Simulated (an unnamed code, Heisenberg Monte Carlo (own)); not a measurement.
## From J_ij to an ordering temperature, by hand: CrO2

Task: from a short table of exchange couplings for CrO2, derive the molecular field and what follows from it.

Method: PBEsol with U = 3.5 eV on Cr d; plane-wave spin-polarised DFT, collinear, default PAW files, exchange couplings from one run's states, in the unnamed code.

In doubt: couplings from runs with rigid moments are approximate, which bears on exchange couplings and what follows from them.

### Step 1. Starting point

Symmetry: Pnnm, No. 58, orthorhombic system. The conventional cell has a = 4.448 Å, b = 4.529 Å, c = 2.986 Å, α = 90.00°, β = 90.00°, γ = 90.00°. Nearest to Cr lie 6 O at 1.92 to 1.95 Å. O has 3 Cr at 1.92 to 1.95 Å nearest. Farther neighbours and most contacts between anions are not listed.

### Step 2. The couplings

File input.yaml:

```yaml
crystal:
  lattice:
    - [4.4480510066, 0.0, 0.0]
    - [0.0, 4.5292350067, 0.0]
    - [0.0, 0.0, 2.985964]
  atoms:
    - { symbol: Cr, position: [0.5, 0.5, 0.5], spin: 2.1 }
    - { symbol: Cr, position: [0.0, 0.0, 0.0], spin: 2.1 }
    - { symbol: O, position: [0.792969, 0.189817, 0.5] }
    - { symbol: O, position: [0.207031, 0.810183, 0.5] }
    - { symbol: O, position: [0.707031, 0.689817, 0.0] }
    - { symbol: O, position: [0.292969, 0.310183, 0.0] }
magnetization:
  spin_polarized: true
kpoints:
  mp_grid: { grid: [6, 6, 8] }
  band_path:
    path:
      - [0.0, 0.0, 0.0]
      - [0.5, 0.0, 0.0]
      - [0.5, 0.5, 0.0]
      - [0.0, 0.5, 0.0]
      - [0.0, 0.0, 0.0]
      - [0.0, 0.0, 0.5]
      - [0.5, 0.0, 0.5]
    npoints: 11
hamiltonian:
  xc: pbesol
  hubbard:
    sites: [{ species: Cr, l: d, u_eff: 3.5, starting_ns: occupation_matrices }]
    projectors: ortho-atomic
scf:
  occupations: { method: fermi_dirac, width: 0.05 }
  lower_state_search: "off"
output:
  write_bands: true
  eigenstates:
    nscf_kmesh: { grid: [6, 6, 8] }
    top_band: c39
    exchange_couplings: { magnetic: [{ species: Cr }] }
checkpoint:
  read: ground.run
```

On the command line:

```bash
dft run input.yaml --threads 8 --pin off --max-ram 15360MiB --backend cpu --events-out ev --progress --plain --runs-dir out
```

Numbers of over 12 decimals in the logs are rounded to 6 here.

What it wrote:

```text
[...]
k-point 0 ↑: bands = [... 22 lower, 7.3154, 7.3953, 7.5686, 8.3596, 8.8584, 8.9140, 9.4363, 10.3797, ... 5 higher]
  k-point 1 ↑: bands = [... 22 lower, 7.0622, 7.5606, 7.6233, 8.2696, 9.1118, 9.1503, 9.2762, 10.3073, ... 5 higher]
  k-point 2 ↑: bands = [... 22 lower, 7.0257, 7.3747, 7.6777, 8.1029, 9.0023, 9.5290, 9.5437, 10.0782, ... 5 higher]
  k-point 79 ↓: bands = [... 22 lower, 8.1005, 8.1005, 12.4320, 12.4320, 12.9287, 12.9287, 13.3494, 13.3494, ... 5 higher]
Occupation matrices written to <dir>
[key lines of the parts left out:]
SCF converged after 16 iterations
Magnetization: 4.0000 μB (28.0000 up, 24.0000 down)
Free energy (F): -8937.394941 eV
Fermi energy:    9.343016 eV
```

Elapsed: 88 s, on 8 threads of Arm Neoverse V2, shared host; peak memory 1.2 GiB.

This run about the ferromagnetic state, at constrained moments, gave the couplings below. The convention is E = −Σ J_ij e_i·e_j over ordered pairs of unit vectors, so every pair counts twice and J > 0 favours parallel moments. The Cr atoms that carry the moments see the same couplings, so one of them stands for all; s is +1 for neighbours whose moment is parallel in this state and −1 for opposed ones.

| distance (Å) | neighbours z | s | J (meV) |
| --- | --- | --- | --- |
| 2.99 | 2 | +1 | 18.7 |
| 3.51 | 8 | +1 | 14.8 |
| 4.45 | 2 | +1 | 1.66 |
| 4.53 | 2 | +1 | 1.27 |
| 5.36 | 4 | +1 | 0.89 |
| 5.42 | 4 | +1 | 0.787 |
| 5.49 | 8 | +1 | -0.123 |

Shells beyond 5.49 Å are left out: from this cut on the running sum stays, over the next shells, within 2.5 % of the sum out to 10.9 Å, so closeness to the program's value is partly built in; the exercise shows the formula.

### Step 3. The molecular field

Replace the neighbours of one spin by their thermal mean, ⟨e_j⟩ = s_j m ẑ. Since each pair enters the energy twice, the spin feels E = −h e_z with h = 2 J₀ m and J₀ = Σ z s J. A classical unit vector in this field has m = L(h/k_BT), and the Langevin function starts as L(x) ≈ x/3. A solution with m ≠ 0 first appears where 2 J₀/(3 k_BT) = 1.

| distance (Å) | z × s × J | term (meV) | running J₀ (meV) | 2 J₀/3k_B (K) |
| --- | --- | --- | --- | --- |
| 2.99 | 2 × (+1) × (18.7) | 37.4 | 37.4 | 289 |
| 3.51 | 8 × (+1) × (14.8) | 118 | 156 | 1205 |
| 4.45 | 2 × (+1) × (1.66) | 3.32 | 159 | 1231 |
| 4.53 | 2 × (+1) × (1.27) | 2.54 | 162 | 1251 |
| 5.36 | 4 × (+1) × (0.89) | 3.56 | 165 | 1278 |
| 5.42 | 4 × (+1) × (0.787) | 3.15 | 168 | 1303 |
| 5.49 | 8 × (+1) × (-0.123) | -0.984 | 167 | 1295 |

With k_B = 0.08617 meV/K: T = 2 × 167.4 / (3 × 0.08617) = 1295 K. The program, summing all shells, gives 1269 K.

### Step 4. A check against total energies

The energy of a collinear order is −Σ z s J a spin, with the signs s of that order. Summed by program over every pair out to 10.9 Å, against the free energies of self-consistent runs at a smearing of 0.05 eV (meV a magnetic atom, above «ferro ++»; q in fractions of the reciprocal vectors of the smallest cell):

| typed order | from the couplings | self-consistent | largest moment (μB) |
| --- | --- | --- | --- |
| antiferro q=(0,1/2,0) +−+− | 124 | 139 | 2.00 |
| antiferro q=(1/2,1/2,0) +−+− | 142 | 210 | 1.97 |
| antiferro q=(1/2,1/2,1/2) +−+− | 203 | 222 | 1.91 |
| antiferro q=(0,0,1/2) +−+− | 205 | 229 | 1.92 |
| antiferro +− | 234 | 303 | 1.85 |

### Step 5. What came out

```
J₀ from the table                     : 167 meV
mean-field temperature by hand        : 1295 K
mean-field temperature of the program : 1269 K
```

The table gives J₀ = 167 meV and a mean-field temperature of 1295 K, 2.1 % from the program's value. Summed by distance, the neighbours at 3.51 Å support the order most, with 118 meV. The couplings miss the energies of the other orders by up to 32 %; leaving out the last 1 Å of pairs moves the sums by up to 0.220 meV. Fluctuations lower the estimate: 932 K by Tyablikov, 953 K by Monte Carlo (own code), smoothed heat-capacity peak and 1045 K by its susceptibility peak, against 1269 K in mean field.

To bear in mind: Couplings at another state differ pair by pair by 18 % of their summed size (both at rigid moments); this tests the other formula, not the couplings tabled. In sibling runs with other settings (the kind of rotation, the Hubbard U, the functional and Hund's J; 2 of 7 at rigid moments) the mean-field temperature, where this order stays the lowest by its couplings, runs from 823 to 1373 K. This exercise is set only for crystals whose listed pairs give the program's mean-field value within 4 %, so that agreement is no test of the method. Temperatures are for classical spins of fixed length. The cell is a computed entry of a database, at its computed volume; whether it is the phase that this substance takes at low temperature was not checked, so the results belong to this structure alone. The program's own search for lower states was off in the run that this rests on. This state has no gap, for one spin at least. Whether the real crystal is a metal was not checked: correlation or a distortion that this level or cell lacks can open a gap in such compounds, and a U can create order in a metal.

[Logs and program files are shortened in this print: banners, set-up blocks, solver, clock and traceback lines can be left out without a mark of their own.]

[Logs are printed without paths, hosts, clocks, repeated set-up lines and the standing remarks that a program may print on its own settings, such as how far it seeks lower states.]

[Hosts, paths, dates, database ids (printed as entryN), source tags and the programs' standing remarks are cut or masked in the printed files.]

[Where a cell is said to come from a database of computed structures, the database is the Materials Project.]
